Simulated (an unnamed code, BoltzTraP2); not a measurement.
# BN: deformation potentials from strained cells

What does a small strain do to the gap and valleys of BN? The cell was relaxed beforehand at this level; its volume lies 5.5 % under that of the starting entry.

Method: DFT LDA, scalar-relativistic, plane waves, PAW, in the unnamed code.

## (1) The structure

Symmetry: R3m, No. 160, trigonal system. Conventional cell: a = 2.489 Å, b = 2.489 Å, c = 9.681 Å, α = 90.00°, β = 90.00°, γ = 120.00°. Nearest to B lie 3 N at 1.44 Å. Nearest to N lie 3 B at 1.44 Å. Farther neighbours and most contacts between anions are not listed.

## (2) Tighter thresholds

The runs that follow take small differences, which need a base closer to rest than an ordinary relaxation gives.

File input.yaml:

```yaml
crystal:
  lattice:
    - [1.2442989851, 0.7183961946, 3.2270080147]
    - [-1.2442989851, 0.7183961946, 3.2270080147]
    - [0.0, -1.4367928675, 3.2270079082]
  atoms:
    - { symbol: B, position: [0.0002633663, 0.0002633663, 0.0002633663] }
    - { symbol: "N", position: [0.6673036337, 0.6673036337, 0.6673036337] }
kpoints:
  mp_grid: { grid: [12, 12, 12] }
hamiltonian:
  xc: lda
scf:
  occupations: { method: fixed }
output:
  forces: true
  stress: true
  eigenvalues: true
relax:
  adjacent_minimum: "off"
  f_tol: 0.001
  max_steps: 60
  cell: { stress_tol: 0.01 }
```

On the command line:

```console
$ dft run input.yaml --threads 2 --pin off --max-ram 5120MiB --backend cpu --events-out ev --progress --plain --runs-dir out
```

Numbers of over 12 decimals in the logs are rounded to 6 here.

The program printed:

```text
[...]
--- Relaxed structure (3 steps of the walk, 3 accepted, 2 SCFs on fresh bases) ---
  F+E_penalty+E_count = -526.34807712 eV   max|allowed force component| = 2.547e-5 eV/Å   (the final SCF, on the basis selected at the relaxed cell)
  cell:  # Å, volume = 17.2921 Å³
    - [1.244299, 0.718396, 3.224099]
    - [-1.244299, 0.718396, 3.224099]
    - [0, -1.436792, 3.224099]
  atoms:
    - { symbol: B, position: [0.00025949, 0.00025949, 0.00025949] }
    - { symbol: N, position: [0.667308, 0.667308, 0.667308] }
[key lines of the parts left out:]
SCF converged after 4 iterations
Free energy (F): -526.348077 eV
Fermi energy:    4.861470 eV
P = ⅓ Tr σ = -0.0030 GPa (-0.030 kbar)
```

It took 7.2 s on 2 threads of Arm Neoverse V2, shared host; peak memory 0.28 GiB.

Little changed from the start: no atom moved by 0.005 Å and no cell edge by 0.1 %.

This step gave:

```
free energy                         : -526.3481 eV
pressure                            : -0.003032 GPa
energy per atom                     : -263.1740 eV
volume per atom                     : 8.646 Å³
VBM k                               : 0, 0.25, -0.3333
CBM k                               : 0, -0.5, -0.5
gap on the ground-state mesh        : 4.036 eV
direct gap on the ground-state mesh : 4.615 eV
```

## (3) Effective masses

Central differences along 13 directions give the curvature at each extremum. Two step lengths are used, which the caption names.

File input.yaml:

```yaml
crystal:
  lattice:
    - [1.2442985537, 0.7183959456, 3.2240990263]
    - [-1.2442985537, 0.7183959456, 3.2240990263]
    - [0.0, -1.4367923691, 3.2240989198]
  atoms:
    - { symbol: B, position: [0.0002594898, 0.0002594898, 0.0002594898] }
    - { symbol: "N", position: [0.6673075102, 0.6673075102, 0.6673075102] }
kpoints:
  mp_grid: { grid: [12, 12, 12] }
hamiltonian:
  xc: lda
scf:
  occupations: { method: gaussian, width: 0.01 }
  n_extra_bands: 8
output:
  eigenvalues: true
  eigenstates:
    kpoints:
      - [0.0, 0.499969133, -0.499969133]
      - [0.00158429, 0.498384843, -0.499969133]
      - [0.00091469, 0.500883823, -0.501798514]
      - [0.00410505, 0.504074184, -0.495864083]
      - [0.001767046, 0.499495655, -0.501262701]
      - [0.000473479, 0.498202087, -0.498675566]
      - [0.004022971, 0.50175158, -0.497066424]
      - [-0.001782447, 0.495946162, -0.502871842]
      [... 98 more points cut here ...]
checkpoint:
  read: start.run
  write: ck
  compress: false
  write_wavefunctions: false
  write_every: 100000
```

The program printed:

```text
[...]
Crystal: 2 atoms, lattice volume = 17.292 Å³
Basis set: ecut = 420 eV, 311 PW (Γ), FFT grids on a1−a3, a2−a3, a3
Bands: 12, of which v1, the nominal top of the filled ones, is band 4 counted from 1 (3 counted from 0)
Symmetry: 6 space group operations
[...]
k-points: 189 of 1728 (time reversal used)
[...]
Fermi energy:    6.879561 eV
[...]
--- Band table (eV; the first three rows and the last of 189) ---
  k-point 0: bands = [-12.8529, 0.8372, 3.6011, 3.6011, 10.0269, 16.6090, 16.6090, 18.0868, ... 4 higher]
  k-point 1: bands = [-12.7120, 0.9800, 3.0366, 3.3380, 10.3126, 16.5381, 17.2061, 17.6082, ... 4 higher]
  k-point 2: bands = [-12.2965, 1.3829, 1.6409, 2.7007, 11.0633, 16.2194, 16.5366, 18.8284, ... 4 higher]
  k-point 188: bands = [-12.4671, -1.6613, 3.5740, 3.5740, 15.2834, 16.5086, 16.5086, 17.7228, ... 4 higher]
[key lines of the parts left out:]
SCF converged after 6 iterations
Free energy (F): -526.348077 eV
```

It took 2.3 s on 2 threads; peak memory 0.26 GiB.

This step gave:

* gap: 3.957 eV
* least direct gap at the extrema: 4.686 eV

Principal masses from central differences at 0.008 and 0.03 1/Å; none where several bands meet, where no mass tensor could be fitted or where the gap at the point is too small for a parabola. Band extrema:

```tsv
band	point	k1	k2	k3	valleys in the zone	degeneracy	E - E_VBM (eV)	direct gap there (eV)	m1 (m_e)	m2 (m_e)	m3 (m_e)	DOS mass of one valley (m_e)	conductivity mass (m_e)	non-parabolicity (1/eV)
conduction	F	0	0.5	-0.5	3	1	3.957	5.331	0.218	0.88	2.57	0.79	0.491	-
valence	(0.03,0.34,-0.27)	0.0287	0.341	-0.273	12	1	0	4.686	0.58	0.614	26	2.1	0.885	-
```

The refined gap is 3.957 eV, 79 meV under the value on the ground-state mesh, which misses an extremum.

## (4) Strained cell: uniform, +0.5 %

Uniform scaling of the cell gives the volume potentials and the stiffness against it.

The cell differs from the one that the last finished run ended in (a 3.530 → 3.547 Å, b 3.530 → 3.547 Å, c 3.530 → 3.547 Å).

File input.yaml:

```yaml
crystal:
  lattice:
    - [1.2505200465, 0.7219879253, 3.2402195214]
    - [-1.2505200465, 0.7219879253, 3.2402195214]
    - [0.0, -1.443976331, 3.2402194144]
  atoms:
    - { symbol: B, position: [0.0002594898, 0.0002594898, 0.0002594898] }
    - { symbol: "N", position: [0.6673075102, 0.6673075102, 0.6673075102] }
kpoints:
  mp_grid: { grid: [9, 9, 9] }
hamiltonian:
  xc: lda
scf:
  occupations: { method: gaussian, width: 0.01 }
  n_extra_bands: 6
output:
  forces: true
  stress: true
  eigenvalues: true
  eigenstates:
    kpoints:
      - [0.0, -0.499969133, 0.499969133]
      - [-0.499969133, 0.0, 0.499969133]
      - [-0.499969133, 0.499969133, 0.0]
      - [-0.028653715, -0.341008428, 0.273023569]
      - [-0.028653715, 0.273023569, -0.341008428]
      - [-0.341008428, -0.028653715, 0.273023569]
      - [0.273023569, -0.028653715, -0.341008428]
      - [-0.341008428, 0.273023569, -0.028653715]
      - [0.273023569, -0.341008428, -0.028653715]
  write_potential: true
  volumetric_format: npy
relax:
  adjacent_minimum: "off"
  f_tol: 0.002
  max_steps: 30
```

The program printed:

```text
[...]
0.000000      -0.000000      -0.149085
  P = ⅓ Tr σ = -3.7662 GPa (-37.662 kbar)
--- Band table (eV; the first three rows and the last of 85) ---
[...]
--- Relaxed structure (2 steps of the walk, 2 accepted, 0 SCFs on fresh bases) ---
  F+E_penalty+E_count = -526.34502508 eV   max|allowed force component| = 1.655e-3 eV/Å
  atoms:
    - { symbol: B, position: [0.00025949, 0.00025949, 0.00025949] }
    - { symbol: N, position: [0.667308, 0.667308, 0.667308] }
[key lines of the parts left out:]
SCF converged after 2 iterations
Free energy (F): -526.345025 eV
Fermi energy:    6.772533 eV
```

Elapsed: 1.6 s, on 2 threads; peak memory 0.25 GiB; 3.1 s of CPU time.

Hardly anything moved in the relaxation; the energy changed by under 0.2 meV an atom.

From the run's Fermi level; bands 1 to 4 are filled. Levels at the listed points:

```tsv
k1	k2	k3	band 2 (eV)	band 3 (eV)	band 4 (eV)	band 5 (eV)	band 6 (eV)	band 7 (eV)
0	-0.5	0.5	-10.8	-6.208	-3.328	1.965	7.84	12.15
-0.5	0	0.5	-10.8	-6.208	-3.328	1.965	7.84	12.15
-0.5	0.5	0	-10.8	-6.208	-3.328	1.965	7.84	12.15
-0.0287	-0.341	0.273	-10.08	-8.847	-1.978	2.671	9.937	10.91
-0.0287	0.273	-0.341	-10.08	-8.847	-1.978	2.671	9.937	10.91
-0.341	-0.0287	0.273	-10.08	-8.847	-1.978	2.671	9.937	10.91
0.273	-0.0287	-0.341	-10.08	-8.847	-1.978	2.671	9.937	10.91
-0.341	0.273	-0.0287	-10.08	-8.847	-1.978	2.671	9.937	10.91
0.273	-0.341	-0.0287	-10.08	-8.847	-1.978	2.671	9.937	10.91
```

The pressure is -3.77 GPa.

## (5) Strained cell: uniform, -0.5 %

The opposite sign, so that central differences cancel the even orders.

The cell differs from the one that the last finished run ended in (a 3.547 → 3.512 Å, b 3.547 → 3.512 Å, c 3.547 → 3.512 Å).

input.yaml, as its differences from that of step 4:

```diff
@@ -2,5 +2,5 @@
   lattice:
-    - [1.2505200465, 0.7219879253, 3.2402195214]
-    - [-1.2505200465, 0.7219879253, 3.2402195214]
-    - [0.0, -1.443976331, 3.2402194144]
+    - [1.2380770609, 0.7148039659, 3.2079785311]
+    - [-1.2380770609, 0.7148039659, 3.2079785311]
+    - [0.0, -1.4296084073, 3.2079784252]
   atoms:
```

The program printed:

```text
[...]
Crystal: 2 atoms, lattice volume = 17.034 Å³
Basis set: ecut = 420 eV, 311 PW (Γ), FFT grids on a1−a2, a2, −a2+a3
Bands: 10, of which v1, the nominal top of the filled ones, is band 4 counted from 1 (3 counted from 0)
Symmetry: 6 space group operations
[...]
k-points: 85 of 729 (time reversal used)
[...]
-0.000000       0.000000       0.157207
  P = ⅓ Tr σ = 3.9875 GPa (39.875 kbar)
--- Band table (eV; the first three rows and the last of 85) ---
[...]
--- Relaxed structure (1 steps of the walk, 1 accepted, 0 SCFs on fresh bases) ---
  F+E_penalty+E_count = -526.34495207 eV   max|allowed force component| = 1.599e-3 eV/Å
  atoms:
    - { symbol: B, position: [0.0002594898, 0.0002594898, 0.0002594898] }
    - { symbol: N, position: [0.6673075102, 0.6673075102, 0.667308] }
[key lines of the parts left out:]
SCF converged after 6 iterations
Free energy (F): -526.344952 eV
Fermi energy:    7.081350 eV
```

Run time: 1.1 s. Hardware: 2 threads; peak memory 0.24 GiB.

Hardly anything moved in the relaxation; the energy changed by under 0.2 meV an atom.

From the run's Fermi level; bands 1 to 4 are filled. Levels at the listed points:

```tsv
k1	k2	k3	band 2 (eV)	band 3 (eV)	band 4 (eV)	band 5 (eV)	band 6 (eV)	band 7 (eV)
0	-0.5	0.5	-10.93	-6.272	-3.391	1.978	8.136	12.37
-0.5	0	0.5	-10.93	-6.272	-3.391	1.978	8.136	12.37
-0.5	0.5	0	-10.93	-6.272	-3.391	1.978	8.136	12.37
-0.0287	-0.341	0.273	-10.25	-8.909	-1.992	2.731	10.08	11.06
-0.0287	0.273	-0.341	-10.25	-8.909	-1.992	2.731	10.08	11.06
-0.341	-0.0287	0.273	-10.25	-8.909	-1.992	2.731	10.08	11.06
0.273	-0.0287	-0.341	-10.25	-8.909	-1.992	2.731	10.08	11.06
-0.341	0.273	-0.0287	-10.25	-8.909	-1.992	2.731	10.08	11.06
0.273	-0.341	-0.0287	-10.25	-8.909	-1.992	2.731	10.08	11.06
```

The pressure is 3.99 GPa.

## (6) Strained cell: along x, +0.5 %

A stretch along x gives the potentials and stresses for that axis.

input.yaml, as its differences from that of step 5:

```diff
@@ -2,5 +2,5 @@
   lattice:
-    - [1.2380770609, 0.7148039659, 3.2079785311]
-    - [-1.2380770609, 0.7148039659, 3.2079785311]
-    - [0.0, -1.4296084073, 3.2079784252]
+    - [1.2505200465, 0.7183959456, 3.2240990263]
+    - [-1.2505200465, 0.7183959456, 3.2240990263]
+    - [0.0, -1.4367923691, 3.2240989198]
   atoms:
```

The program printed:

```text
[...]
Crystal: 2 atoms, lattice volume = 17.379 Å³
Basis set: ecut = 420 eV, 327 PW (Γ), FFT grids on a1−a2, a2, −a2+a3
Bands: 10, of which v1, the nominal top of the filled ones, is band 4 counted from 1 (3 counted from 0)
Symmetry: 2 space group operations
[...]
k-points: 205 of 729 (time reversal used)
[...]
-0.000000      -0.019345      -0.010469
  P = ⅓ Tr σ = -1.8916 GPa (-18.916 kbar)
--- Band table (eV; the first three rows and the last of 205) ---
[...]
--- Relaxed structure (4 steps of the walk, 4 accepted, 0 SCFs on fresh bases) ---
  F+E_penalty+E_count = -526.34682782 eV   max|allowed force component| = 1.811e-4 eV/Å
  atoms:
    - { symbol: B, position: [0.000436379, 0.000436379, -0.000100659] }
    - { symbol: N, position: [0.667131, 0.667131, 0.667668] }
[key lines of the parts left out:]
SCF converged after 2 iterations
Free energy (F): -526.346828 eV
Fermi energy:    6.870256 eV
```

Wall time 6.5 s (2 threads); peak memory 0.3 GiB; 13 s of CPU time.

Hardly anything moved in the relaxation; the energy changed by under 0.2 meV an atom.

From the run's Fermi level; bands 1 to 4 are filled. Levels at the listed points:

```tsv
k1	k2	k3	band 2 (eV)	band 3 (eV)	band 4 (eV)	band 5 (eV)	band 6 (eV)	band 7 (eV)
0	-0.5	0.5	-10.83	-6.188	-3.356	1.956	7.969	12.23
-0.5	0	0.5	-10.83	-6.188	-3.356	1.956	7.969	12.23
-0.5	0.5	0	-10.81	-6.277	-3.317	1.995	7.812	12.23
-0.0287	-0.341	0.273	-10.12	-8.856	-1.974	2.691	9.985	10.97
-0.0287	0.273	-0.341	-10.12	-8.862	-1.974	2.69	9.988	10.98
-0.341	-0.0287	0.273	-10.12	-8.856	-1.974	2.691	9.985	10.97
0.273	-0.0287	-0.341	-10.12	-8.862	-1.974	2.69	9.988	10.98
-0.341	0.273	-0.0287	-10.11	-8.849	-1.977	2.695	9.97	10.95
0.273	-0.341	-0.0287	-10.11	-8.849	-1.977	2.695	9.97	10.95
```

## (7) Strained cell: along x, -0.5 %

The same strain reversed: the difference of the two runs gives the linear term.

input.yaml, as its differences from that of step 6:

```diff
@@ -2,4 +2,4 @@
   lattice:
-    - [1.2505200465, 0.7183959456, 3.2240990263]
-    - [-1.2505200465, 0.7183959456, 3.2240990263]
+    - [1.2380770609, 0.7183959456, 3.2240990263]
+    - [-1.2380770609, 0.7183959456, 3.2240990263]
     - [0.0, -1.4367923691, 3.2240989198]
```

The program printed:

```text
[...]
Crystal: 2 atoms, lattice volume = 17.206 Å³
Basis set: ecut = 420 eV, 311 PW (Γ), FFT grids on a1−a2, a2, −a2+a3
Bands: 10, of which v1, the nominal top of the filled ones, is band 4 counted from 1 (3 counted from 0)
Symmetry: 2 space group operations
[...]
k-points: 205 of 729 (time reversal used)
[...]
0.000000       0.019395      -0.002324
  P = ⅓ Tr σ = 1.9327 GPa (19.327 kbar)
--- Band table (eV; the first three rows and the last of 205) ---
[...]
--- Relaxed structure (4 steps of the walk, 4 accepted, 0 SCFs on fresh bases) ---
  F+E_penalty+E_count = -526.34679351 eV   max|allowed force component| = 2.241e-4 eV/Å
  atoms:
    - { symbol: B, position: [7.505688790874975e-5, 7.505688790874975e-5, 0.000636342] }
    - { symbol: N, position: [0.667492, 0.667492, 0.666931] }
[key lines of the parts left out:]
SCF converged after 2 iterations
Free energy (F): -526.346794 eV
Fermi energy:    6.969082 eV
```

Wall time 6.5 s (2 threads); peak memory 0.3 GiB; 13 s of CPU time.

No atom moved by 0.005 Å in the relaxation.

From the run's Fermi level; bands 1 to 4 are filled. Levels at the listed points:

```tsv
k1	k2	k3	band 2 (eV)	band 3 (eV)	band 4 (eV)	band 5 (eV)	band 6 (eV)	band 7 (eV)
0	-0.5	0.5	-10.88	-6.278	-3.35	2.001	8.017	12.3
-0.5	0	0.5	-10.88	-6.278	-3.35	2.001	8.017	12.3
-0.5	0.5	0	-10.91	-6.187	-3.39	1.96	8.177	12.3
-0.0287	-0.341	0.273	-10.2	-8.887	-1.985	2.724	10.04	11.01
-0.0287	0.273	-0.341	-10.2	-8.882	-1.984	2.725	10.04	11.01
-0.341	-0.0287	0.273	-10.2	-8.887	-1.985	2.724	10.04	11.01
0.273	-0.0287	-0.341	-10.2	-8.882	-1.984	2.725	10.04	11.01
-0.341	0.273	-0.0287	-10.2	-8.895	-1.981	2.719	10.06	11.04
0.273	-0.341	-0.0287	-10.2	-8.895	-1.981	2.719	10.06	11.04
```

(Continued in part 2 of 2.)

[Launcher and loader lines and one remark on files are left out of these logs.]

[Logs are printed without paths, hosts, clocks, repeated set-up lines and the standing remarks that a program may print on its own settings, such as how far it seeks lower states.]

[Hosts, paths, dates, database ids (printed as entryN), source tags and the programs' standing remarks are cut or masked in the printed files.]
